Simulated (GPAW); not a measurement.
# A GW chain in GPAW: Sr2TaGaO6 (I4/m)

Wanted: ground state, empty states, screening and self-energy for Sr2TaGaO6 (I4/m).

Program: GPAW 26.7.0. Level of theory: LDA and many-body steps on it, plane waves. Results are calculated unless marked as measured.

**1. Starting point**

The structure is tetragonal, space group I4/m (No. 87). Conventional cell: a = 5.575 Å, b = 5.575 Å, c = 7.895 Å, α = 90.00°, β = 90.00°, γ = 90.00°. Sr has 12 O at 2.70 to 2.89 Å nearest. Ta has 6 O at 1.97 to 1.98 Å nearest. Nearest to Ga lie 6 O at 1.97 to 1.98 Å. Nearest to O lie 1 Ga at 1.97 Å and 1 Ta at 1.97 Å and 4 Sr at 2.79 Å. Nearest to O lie 1 Ga at 1.98 Å and 1 Ta at 1.98 Å and 4 Sr at 2.70 to 2.89 Å. Farther neighbours and most contacts between anions are not listed.

The cell and positions come from the Crystallography Open Database and are kept as given unless a step says otherwise. Spin-orbit coupling is left out unless a step names it.

**2. Ground state**

This step: GPAW 26.7.0; DFT, LDA, plane waves, PAW.

The ground-state density comes first.

File run.py:

```python
import json
import numpy as np
from gpaw.mpi import world
from ase import Atoms
from gpaw import GPAW, PW, FermiDirac

atoms = Atoms(['Sr', 'Sr', 'Ta', 'Ga', 'O', 'O', 'O', 'O', 'O', 'O'],
    cell=[[-2.7876950000, 2.7876950000, 3.9474500000],
      [2.7876950000, -2.7876950000, 3.9474500000],
      [2.7876950000, 2.7876950000, -3.9474500000]],
    scaled_positions=[[0.7500000000, 0.2500000000, 0.5000000000],
      [0.2500000000, 0.7500000000, 0.5000000000],
      [0.5000000000, 0.5000000000, 0.0000000000],
      [0.0000000000, 0.0000000000, 0.0000000000],
      [0.2499000000, 0.2499000000, 0.0000000000],
      [0.7501000000, 0.7501000000, 0.0000000000],
      [0.2327000000, 0.2671000000, 0.4998000000],
      [0.2671000000, 0.7673000000, 0.0344000000],
      [0.7673000000, 0.7329000000, 0.5002000000],
      [0.7329000000, 0.2327000000, 0.9656000000]],
    pbc=(True, True, True))
calc = GPAW(mode=PW(600),
    xc='LDA',
    kpts={'size': (6, 6, 6), 'gamma': True},
    occupations=FermiDirac(0.001),
    nbands=-11,
    convergence={'density': 1e-6, 'bands': -3},
    maxiter=100,
    txt='gs.txt')
atoms.calc = calc
res = {'energy': atoms.get_potential_energy()}
kpts = calc.get_ibz_k_points()
res['kpts'] = kpts
res['eigenvalues'] = [calc.get_eigenvalues(kpt=k) for k in range(len(kpts))]
res['n_electrons'] = calc.get_number_of_electrons()
calc.write('gs.gpw')

if world.rank == 0:
    with open('result.json', 'w') as f:
        json.dump(res, f, default=lambda x: x.tolist())
```

Command:

```
$ mpirun -n 4 gpaw python run.py
```

Numbers of over 12 decimals in the logs are rounded to 6 here.

What it wrote:

```text
__  _  _
 | _ |_)|_||  |
 |__||  | ||/\| - 26.7.0

Input parameters:
  mode=PW(ecut=600.0),
  convergence={'density': 1e-06, 'bands': -3},
  kpts=MonkhorstPack(size=(6, 6, 6), gamma=True),
  maxiter=100,
  nbands=-11,
  occupations=Occupations(name='fermi-dirac', width=0.001, fixmagmom=False),
  xc=XC(name='LDA')
  [... matrices ...]
Diagonalizing LCAO Hamiltonian
Converting LCAO to pw mode

        O

            O
        TaSr
           O
        O     OSr

        Ga   O

Atoms  # Å, Bohr magnetons
|   | symbol |         x |         y |         z |    initial magnetic moments |
| 0 |     Sr | -0.000000 |  2.787695 |  1.973725 | ( 0.0000,  0.0000,  0.0000) |
| 1 |     Sr |  2.787695 |  0.000000 |  1.973725 | ( 0.0000,  0.0000,  0.0000) |
| 2 |     Ta |  0.000000 |  0.000000 |  3.947450 | ( 0.0000,  0.0000,  0.0000) |
| 3 |     Ga |  0.000000 |  0.000000 |  0.000000 | ( 0.0000,  0.0000,  0.0000) |
| 4 |      O | -0.000000 |  0.000000 |  1.972936 | ( 0.0000,  0.0000,  0.0000) |
| 5 |      O | -0.000000 |  0.000000 |  5.921964 | ( 0.0000,  0.0000,  0.0000) |
| 6 |      O |  1.489187 |  1.297393 | -0.000000 | ( 0.0000,  0.0000,  0.0000) |
| 7 |      O |  1.490302 | -1.298508 |  3.947450 | ( 0.0000,  0.0000,  0.0000) |
| 8 |      O |  1.298508 |  1.490302 |  3.947450 | ( 0.0000,  0.0000,  0.0000) |
| 9 |      O |  1.297393 |  4.086203 | -0.000000 | ( 0.0000,  0.0000,  0.0000) |

Unit cell  # Å
| periodic |         x |         y |         z |  lengths |     angles |
|      yes | -2.787695 |  2.787695 |  3.947450 | 5.578965 | 120.042388 |
|      yes |  2.787695 | -2.787695 |  3.947450 | 5.578965 | 120.042388 |
|      yes |  2.787695 |  2.787695 | -3.947450 | 5.578965 |  89.926597 |

Number of symmetries: 8
Symmetry operations  # r_c * U_cc + t_c -> r_c
|   | kind |            matrix            |
| 0 |  C4  |  1, 1, 1,  0, 0,-1, -1, 0, 0 |
| 1 |  E   |  1, 0, 0,  0, 1, 0,  0, 0, 1 |
| 2 |  C2  |  0, 1, 0,  1, 0, 0, -1,-1,-1 |
| 3 |  S4  |  0, 0, 1, -1,-1,-1,  0, 1, 0 |
| 4 |  C4  |  0, 0,-1,  1, 1, 1,  0,-1, 0 |
| 5 |  σ   |  0,-1, 0, -1, 0, 0,  1, 1, 1 |
| 6 |  i   | -1, 0, 0,  0,-1, 0,  0, 0,-1 |
| 7 |  S4  | -1,-1,-1,  0, 0, 1,  1, 0, 0 |

BZ-sampling:
  Number of BZ points: 216
  Number of IBZ points: 36

  Monkhorst-Pack size: [6, 6, 6]
  Monkhorst-Pack shift: [0.083333, 0.083333, 0.083333]

K-points  # in reciprocal-cell coordinates
|     |                                coordinates |     weight |
|   0 | (  0.00000000,   0.00000000,   0.00000000) | 0.00462963 |
|   1 | (  0.16666667,  -0.16666667,   0.00000000) | 0.01851852 |
|   2 | (  0.16666667,  -0.16666667,   0.16666667) | 0.01851852 |
|   3 | (  0.16666667,   0.00000000,   0.00000000) | 0.03703704 |
|   4 | (  0.16666667,   0.16666667,  -0.16666667) | 0.00925926 |
|   5 | (  0.33333333,  -0.33333333,  -0.16666667) | 0.01851852 |
|   6 | (  0.33333333,  -0.33333333,   0.00000000) | 0.01851852 |
|   7 | (  0.33333333,  -0.33333333,   0.16666667) | 0.01851852 |
|   8 | (  0.33333333,  -0.33333333,   0.33333333) | 0.01851852 |
|   9 | (  0.33333333,  -0.16666667,  -0.16666667) | 0.03703704 |
| ... |                                            |            |
|  35 | (  0.50000000,   0.50000000,   0.50000000) | 0.00462963 |

Plane wave coefficients: 4111
Cutoff: 600.0 eV

Spin-components: 1 (collinear spins)
Bands:           47
Projectors:      51
Spin-degeneracy: 2
Datatype:        complex128

  Storage: CPU
  Wave functions: 111_292_992 bytes (27_823_248 per core)
  Projectors: 94_717_440 bytes (23_679_360 per core)
  [... matrices ...]
Parallelization:
  kpt:    4
  domain: 1
  band:   1

Density:
  Valence electrons: 72.0
  Components: 1
  Grid points: [32 32 32]
  Charge: 0.0  # |e|

Potential:
  Grid points: [32 32 32]

species:
  Sr:
    name:    Strontium
    Z:       38.0
    valence: 10
    core:    28
    charge:  0.0  # [|e|]
    compensation charges:
      type: gauss
      rc: 0.40  # [Å]
      lmax: 2
    cutoffs:
      filter: 2.39  # [Å]
      core: 1.85  # [Å]
    projectors
    | kind |    occ | energy [eV] | rcut [Å] |
    |   4s |  2.000 |     -40.901 |    1.291 |
    |   5s |  2.000 |      -3.641 |    1.291 |
    |   4p |  6.000 |     -22.864 |    1.291 |
    |    p |        |       4.348 |    1.291 |
    |    d |        |       0.000 |    1.254 |

    Using partial waves for Sr as LCAO basis

  Ta:
    name:    Tantalum
    Z:       73.0
    valence: 13
    core:    60
    charge:  0.0  # [|e|]
    compensation charges:
      type: gauss
      rc: 0.42  # [Å]
      lmax: 2
    cutoffs:
      filter: 2.36  # [Å]
      core: 3.45  # [Å]
    projectors
    | kind |    occ | energy [eV] | rcut [Å] |
    |   5s |  2.000 |     -72.979 |    1.365 |
    |   6s |  2.000 |      -5.599 |    1.365 |
    |   5p |  6.000 |     -39.590 |    1.349 |
    |   6p |  0.000 |      -1.483 |    1.349 |
    |   5d |  3.000 |      -3.794 |    1.307 |
    |    d |        |      23.417 |    1.307 |

    Using partial waves for Ta as LCAO basis

  Ga:
    name:    Gallium
    Z:       31.0
    valence: 3
    core:    28
    charge:  0.0  # [|e|]
    compensation charges:
      type: gauss
      rc: 0.37  # [Å]
      lmax: 2
    cutoffs:
      filter: 2.06  # [Å]
      core: 4.17  # [Å]
    projectors
    | kind |    occ | energy [eV] | rcut [Å] |
    |   4s |  2.000 |      -9.167 |    1.164 |
    |   4p |  1.000 |      -2.734 |    1.164 |
    |    s |        |      18.045 |    1.164 |
    |    p |        |      24.478 |    1.164 |
    |    d |        |       0.000 |    1.164 |

    Using partial waves for Ga as LCAO basis

  O:
    name:    Oxygen
    Z:       8.0
    valence: 6
    core:    2
    charge:  0.0  # [|e|]
    compensation charges:
      type: gauss
      rc: 0.21  # [Å]
      lmax: 2
    cutoffs:
      filter: 1.17  # [Å]
      core: 0.83  # [Å]
    projectors
    | kind |    occ | energy [eV] | rcut [Å] |
    |   2s |  2.000 |     -23.752 |    0.688 |
    |   2p |  4.000 |      -9.195 |    0.598 |
    |    s |        |       3.459 |    0.688 |
    |    p |        |      18.016 |    0.598 |
    |    d |        |       0.000 |    0.619 |

    Using partial waves for O as LCAO basis

Reference energy: -661691.294222  # eV

eigensolver:
  PPCG
  Converge bands: -3
  niter=2

density mixing:
  MSR1-Mixer
  Pratt-step length: 0.05
  Maximum mixing coefficient: 0.75
  Old densities: 10
  SVD Regularization: 0.005
  Good broyden scale: 1.0
  Trust region scale: 1.0
  Backstep threshold: 4.0
  History deletion threshold: 6.0
  Fourier metric: weight=20.0, sigma=0.015

occupation numbers:
  Fermi-Dirac:
    width: 0.0010  # eV

poisson solver:
  ecut: 4800.0  # eV

xc functional:
  name: None

Initialization done in: 3.888 s

convergence criteria:
- Maximum integral of absolute [dens]ity change: 1e-06 electrons / valence electron
- Maximum [total energy] change in last 3 cyles: 0.0005 eV / valence electron
- Maximum integral of absolute [eigenst]ate change: 4e-08 eV^2 / valence electron
maximum number of iterations: 100

SCF iterations
|iter     |     time |      energy | eigst |  dens |
|iter:   1|  |  -91.299388 | +0.61 |       |
|iter:   2|  |  -88.932840 | -0.08 | -0.86 |
|iter:   3|  |  -82.906651 | +0.17 | -0.92 |
|iter:   4|  |  -82.829365 | -0.47 | -1.49 |
|iter:   5|  |  -82.812961 | -0.90 | -1.74 |
|iter:   6|  |  -82.809517c| -1.27 | -2.17 |
|iter:   7|  |  -82.809599c| -1.64 | -2.98 |
|iter:   8|  |  -82.809598c| -1.92 | -3.73 |
|iter:   9|  |  -82.809599c| -2.02 | -4.21 |
|iter:  10|  |  -82.809599c| -2.26 | -4.69 |
|iter:  11|  |  -82.809599c| -2.49 | -5.29 |
|iter:  12|  |  -82.809599c| -2.51 | -5.78 |
|iter:  13|  |  -82.809599c| -2.67 | -6.30c|
|iter:  14|  |  -82.809599c| -2.92 | -7.14c|
|iter:  15|  |  -82.809599c| -3.20 | -7.77c|
|iter:  16|  |  -82.809599c| -2.60 | -8.56c|
|iter:  17|  |  -82.809599c| -2.80 | -8.93c|
|iter:  18|  |  -82.809599c| -3.09 | -9.42c|
|iter:  19|  |  -82.809599c| -3.44 |-10.19c|
|iter:  20|  |  -82.809599c| -3.59 |-10.52c|
|iter:  21|  |  -82.809599c| -3.81 |-11.01c|
|iter:  22|  |  -82.809599c| -3.76 |-11.16c|
|iter:  23|  |  -82.809599c| -3.85 |-11.61c|
|iter:  24|  |  -82.809599c| -3.79 |-11.71c|
|iter:  25|  |  -82.809599c| -3.89 |-11.75c|
|iter:  26|  |  -82.809599c| -3.50 |-11.79c|
|iter:  27|  |  -82.809599c| -2.37 |-11.70c|
|iter:  28|  |  -82.809599c| -3.45 |-12.30c|
[...]
|iter:  54|  |  -82.809599c| -7.02 |-14.94c|
|iter:  55|  |  -82.809599c| -7.14 |-14.91c|
|iter:  56|  |  -82.809599c| -7.24 |-15.37c|
|iter:  57|  |  -82.809599c| -7.11 |-15.20c|
|iter:  58|  |  -82.809599c| -3.86 |-15.38c|
[... further lines of this kind ...]
|iter:  76|  |  -82.809599c| -7.51c|-15.65c|

Converged in 76 steps
SCF loop duration: 108.974 s (1.434 s/step)
Energy contributions relative to reference atoms: (reference = -661691.294222)
  [... matrices ...]
Energy contributions:
  Kinetic:          81.234144
  Coulomb:         -79.408884
  Zero:              0.331068
  External:          0.000000
  Xc:              -84.965926
  Entropy:          -0.000000
  Spinorbit:         0.000000
  ----------------------------
  Free energy:     -82.809599
  Extrapolated:    -82.809599

dipole moment: (-32.732598, -32.732598, 26.530185)  # |e|*Ang

Fermi level: 7.317
Eigenvalues  # (at kpt = [0.000, 0.000, 0.000])
| band index |      eig [eV] | occ [0-2] |
|          0 |       -60.879 |     2.000 |
|        ... |               |           |
|         28 |         5.040 |     2.000 |
|         29 |         5.040 |     2.000 |
|         30 |         5.584 |     2.000 |
|         31 |         5.593 |     2.000 |
|         32 |         5.593 |     2.000 |
|         33 |         6.089 |     2.000 |
|         34 |         6.176 |     2.000 |
|         35 |         6.176 |     2.000 |
|         36 |        10.116 |     0.000 |
[...]
|         40 |        11.454 |     0.000 |
|         41 |        11.640 |     0.000 |
|         42 |        12.820 |     0.000 |
|         43 |        12.835 |     0.000 |
|        ... |               |           |
|         46 |        15.797 |     0.000 |

Gap: 3.940 eV
Transition (v -> c):
  (s=0, k=0, n=35, [0.00, 0.00, 0.00]) -> (s=0, k=0, n=36, [0.00, 0.00, 0.00])
No difference between direct/indirect transitions
# Writing to gs.gpw (mode='')
  [... matrices ...]

timing:  # [seconds]
  Total: 112.895  # ━━━━━━━━━━━━━━━━━━━━━━━━━━━━━━━━━━━━━━━━━━━━━━━━━━━━━━━━━
  Init:    3.498  # ━━
  SCF:   108.974  # ━━━━━━━━━━━━━━━━━━━━━━━━━━━━━━━━━━━━━━━━━━━━━━━━━━━━━━━
```

Wall time 1.9 min (4 MPI ranks of Intel Xeon Platinum 8488C (Sapphire Rapids), shared host); peak memory 1.1 GiB.

This step gave:

- total energy: -82.8096 eV
- gap: 3.940 eV
- k of the valence top: 0, 0, 0
- k of the conduction bottom: 0, 0, 0
- least direct gap: 3.940 eV

The gap is direct, at Γ.

**3. Bands along the symmetry lines**

The cheap functional maps the bands first; the places of the edges decide which points the dearer methods must see.

File run.py:

```python
import json
import numpy as np
from gpaw.mpi import world
from gpaw import GPAW

path = [[0.000000, 0.000000, 0.000000],
    [0.000000, 0.000000, 0.062500],
    [0.000000, 0.000000, 0.125000],
    [0.000000, 0.000000, 0.187500],
    [0.000000, 0.000000, 0.250000],
    [0.000000, 0.000000, 0.312500],
    [0.000000, 0.000000, 0.375000],
    [0.000000, 0.000000, 0.437500],
    [0.000000, 0.000000, 0.500000],
    [0.031250, 0.031250, 0.468750],
    [0.062500, 0.062500, 0.437500],
    [0.093750, 0.093750, 0.406250],
    [0.125000, 0.125000, 0.375000],
    [0.156250, 0.156250, 0.343750],
    [0.187500, 0.187500, 0.312500],
    [0.218750, 0.218750, 0.281250],
    [0.250000, 0.250000, 0.250000],
    [0.218750, 0.281250, 0.218750],
    [0.187500, 0.312500, 0.187500],
    [0.156250, 0.343750, 0.156250],
    [0.125000, 0.375000, 0.125000],
    [0.093750, 0.406250, 0.093750],
    [0.062500, 0.437500, 0.062500],
    [0.031250, 0.468750, 0.031250],
    [0.000000, 0.500000, 0.000000],
    [0.000000, 0.437500, 0.000000],
    [0.000000, 0.375000, 0.000000],
    [0.000000, 0.312500, 0.000000],
    [0.000000, 0.250000, 0.000000],
    [0.000000, 0.187500, 0.000000],
    [0.000000, 0.125000, 0.000000],
    [0.000000, 0.062500, 0.000000],
    [0.000000, 0.000000, 0.000000],
    [0.062500, 0.062500, -0.062500],
    [0.125000, 0.125000, -0.125000],
    [0.187500, 0.187500, -0.187500],
    [0.250000, 0.250000, -0.250000],
    [0.312500, 0.312500, -0.312500],
    [0.375000, 0.375000, -0.375000],
    [0.437500, 0.437500, -0.437500],
    [0.500000, 0.500000, -0.500000],
    [0.484335, 0.515665, -0.484335],
    [0.468670, 0.531330, -0.468670],
    [0.453005, 0.546995, -0.453005],
    [0.437340, 0.562660, -0.437340],
    [0.421675, 0.578325, -0.421675],
    [0.406010, 0.593990, -0.406010],
    [0.390345, 0.609655, -0.390345],
    [0.374680, 0.625320, -0.374680],
    [-0.374680, 0.374680, 0.374680],
    [-0.327845, 0.327845, 0.327845],
    [-0.281010, 0.281010, 0.281010],
    [-0.234175, 0.234175, 0.234175],
    [-0.187340, 0.187340, 0.187340],
    [-0.140505, 0.140505, 0.140505],
    [-0.093670, 0.093670, 0.093670],
    [-0.046835, 0.046835, 0.046835],
    [0.000000, 0.000000, 0.000000],
    [-0.000000, 0.000000, 0.500000],
    [-0.031170, 0.031170, 0.500000],
    [-0.062340, 0.062340, 0.500000],
    [-0.093510, 0.093510, 0.500000],
    [-0.124680, 0.124680, 0.500000],
    [-0.155850, 0.155850, 0.500000],
    [-0.187020, 0.187020, 0.500000],
    [-0.218190, 0.218190, 0.500000],
    [-0.249360, 0.249360, 0.500000],
    [0.500000, 0.500000, -0.249360],
    [0.500000, 0.500000, -0.280690],
    [0.500000, 0.500000, -0.312020],
    [0.500000, 0.500000, -0.343350],
    [0.500000, 0.500000, -0.374680],
    [0.500000, 0.500000, -0.406010],
    [0.500000, 0.500000, -0.437340],
    [0.500000, 0.500000, -0.468670],
    [0.500000, 0.500000, -0.500000]]
calc = GPAW('gs.gpw').fixed_density(kpts=path,
    symmetry='off',
    nbands=46,
    convergence={'bands': 42},
    txt='bands.txt')
res = {}
kpts = calc.get_ibz_k_points()
res['kpts'] = kpts
res['eigenvalues'] = [calc.get_eigenvalues(kpt=k) for k in range(len(kpts))]
res['n_electrons'] = calc.get_number_of_electrons()

if world.rank == 0:
    with open('result.json', 'w') as f:
        json.dump(res, f, default=lambda x: x.tolist())
```

Command:

```
$ mpirun -n 4 gpaw python run.py
```

What it wrote:

```text
Diagonalizing LCAO Hamiltonian
Converting LCAO to pw mode
convergence criteria:
- Maximum integral of absolute [eigenst]ate change: 4e-08 eV^2 / valence electron
maximum number of iterations: 100

SCF iterations
|iter     |     time |      energy | eigst |  dens |
|iter:   1|  |             | +0.53 |       |
|iter:   2|  |             | -0.20 |       |
|iter:   3|  |             | -0.39 |       |
[...]
|iter:  48|  |             | -5.73 |       |
|iter:  49|  |             | -5.80 |       |
[... further lines of this kind ...]
|iter:  85|  |             | -7.52c|       |
SCF steps: 85
  __  _  _
 | _ |_)|_||  |
 |__||  | ||/\| - 26.7.0

Input parameters:
  mode=PW(ecut=600.0),
  convergence={'bands': 42},
  gpts=array([32, 32, 32]),
  kpts=KPoints(kpts=array([[ 0.      ,  0.      ,  0.      ],
         [ 0.      ,  0.      ,  0.0625  ],
         [ 0.      ,  0.      ,  0.125   ],
         [ 0.      ,  0.      ,  0.1875  ],
[...]
[ 0.484335,  0.515665, -0.484335],
[...]
[ 0.453005,  0.546995, -0.453005],
[...]
[ 0.421675,  0.578325, -0.421675],
[...]
[ 0.390345,  0.609655, -0.390345],
[...]
[-0.37468 ,  0.37468 ,  0.37468 ],
         [-0.327845,  0.327845,  0.327845],
         [-0.28101 ,  0.28101 ,  0.28101 ],
         [-0.234175,  0.234175,  0.234175],
         [-0.18734 ,  0.18734 ,  0.18734 ],
         [-0.140505,  0.140505,  0.140505],
[...]
[-0.046835,  0.046835,  0.046835],
[...]
[-0.21819 ,  0.21819 ,  0.5     ],
         [-0.24936 ,  0.24936 ,  0.5     ],
[...]
[ 0.5     ,  0.5     , -0.43734 ],
         [ 0.5     ,  0.5     , -0.46867 ],
         [ 0.5     ,  0.5     , -0.5     ]])),
  maxiter=100,
  nbands=46,
  occupations=Occupations(name='fermi-dirac', width=0.001, fixmagmom=False),
  parallel={},
  symmetry=Symmetry(point_group=False, time_reversal=False),
  xc=XC(name='LDA')
```

It took 3.6 min on 4 MPI ranks; peak memory 1.4 GiB.

This step gave:

- gap: 3.940 eV
- k of the valence top: 0, 0, 0
- k of the conduction bottom: 0, 0, 0
- least direct gap: 3.940 eV

The gap is 3.940 eV, as in the run before at this level.

Electronic bands along the path, in eV, zero at the top of the highest filled band:

| point | band 33 | band 34 | band 35 | band 36 | band 37 | band 38 | band 39 | band 40 |
| --- | --- | --- | --- | --- | --- | --- | --- | --- |
| Γ | -0.58 | -0.09 | 0.00 | 0.00 | 3.94 | 3.94 | 3.97 | 5.07 |
| halfway | -0.90 | -0.56 | -0.54 | -0.03 | 4.02 | 4.54 | 4.56 | 5.91 |
| X | -1.49 | -0.96 | -0.96 | -0.06 | 4.11 | 4.74 | 5.15 | 5.48 |
| halfway | -1.14 | -1.09 | -1.06 | -0.19 | 4.25 | 4.89 | 4.97 | 5.64 |
| P | -1.46 | -1.24 | -0.55 | -0.55 | 4.58 | 4.58 | 4.99 | 5.93 |
| halfway | -0.97 | -0.74 | -0.60 | -0.56 | 4.48 | 4.50 | 4.78 | 6.42 |
| N | -0.65 | -0.56 | -0.52 | -0.49 | 4.33 | 4.40 | 4.47 | 7.14 |
| halfway | -0.56 | -0.39 | -0.36 | -0.20 | 4.16 | 4.22 | 4.26 | 6.01 |
| Γ | -0.58 | -0.09 | 0.00 | 0.00 | 3.94 | 3.94 | 3.97 | 5.07 |
| halfway | -0.88 | -0.54 | -0.54 | -0.07 | 4.04 | 4.56 | 4.56 | 5.90 |
| M | -1.56 | -0.93 | -0.93 | -0.09 | 4.13 | 5.09 | 5.16 | 5.16 |
| halfway | -1.38 | -1.10 | -0.89 | -0.14 | 4.18 | 5.10 | 5.12 | 5.26 |
| S | -1.13 | -1.07 | -0.79 | -0.29 | 4.29 | 4.95 | 5.00 | 5.70 |
| jump to S0 | -1.13 | -1.07 | -0.79 | -0.29 | 4.29 | 4.95 | 5.00 | 5.70 |
| halfway | -0.62 | -0.48 | -0.44 | -0.25 | 4.28 | 4.33 | 4.41 | 6.28 |
| Γ | -0.58 | -0.09 | 0.00 | 0.00 | 3.94 | 3.94 | 3.97 | 5.07 |
| jump to X | -1.49 | -0.96 | -0.96 | -0.06 | 4.11 | 4.74 | 5.15 | 5.48 |
| halfway | -1.13 | -1.10 | -1.00 | -0.18 | 4.24 | 4.79 | 5.15 | 5.55 |
| R | -1.43 | -1.24 | -0.54 | -0.53 | 4.55 | 4.58 | 5.16 | 5.78 |
| jump to G | -1.43 | -1.24 | -0.54 | -0.53 | 4.55 | 4.58 | 5.16 | 5.78 |
| halfway | -1.10 | -1.09 | -1.03 | -0.20 | 4.25 | 4.97 | 5.16 | 5.40 |
| M | -1.56 | -0.93 | -0.93 | -0.09 | 4.13 | 5.09 | 5.16 | 5.16 |

(Continued in part 2 of 2.)

[Paths, hosts, dates, memory and timing lines, banners, echoed tables and standing remarks are left out of the program output.]

[Logs are printed without paths, hosts, clocks, repeated set-up lines and the standing remarks that a program may print on its own settings, such as how far it seeks lower states.]

[Runs of the session that timed out or met a known fault of the program may be left out.]

[Hosts, paths, dates, database ids (printed as entryN), source tags and the programs' standing remarks are cut or masked in the printed files.]
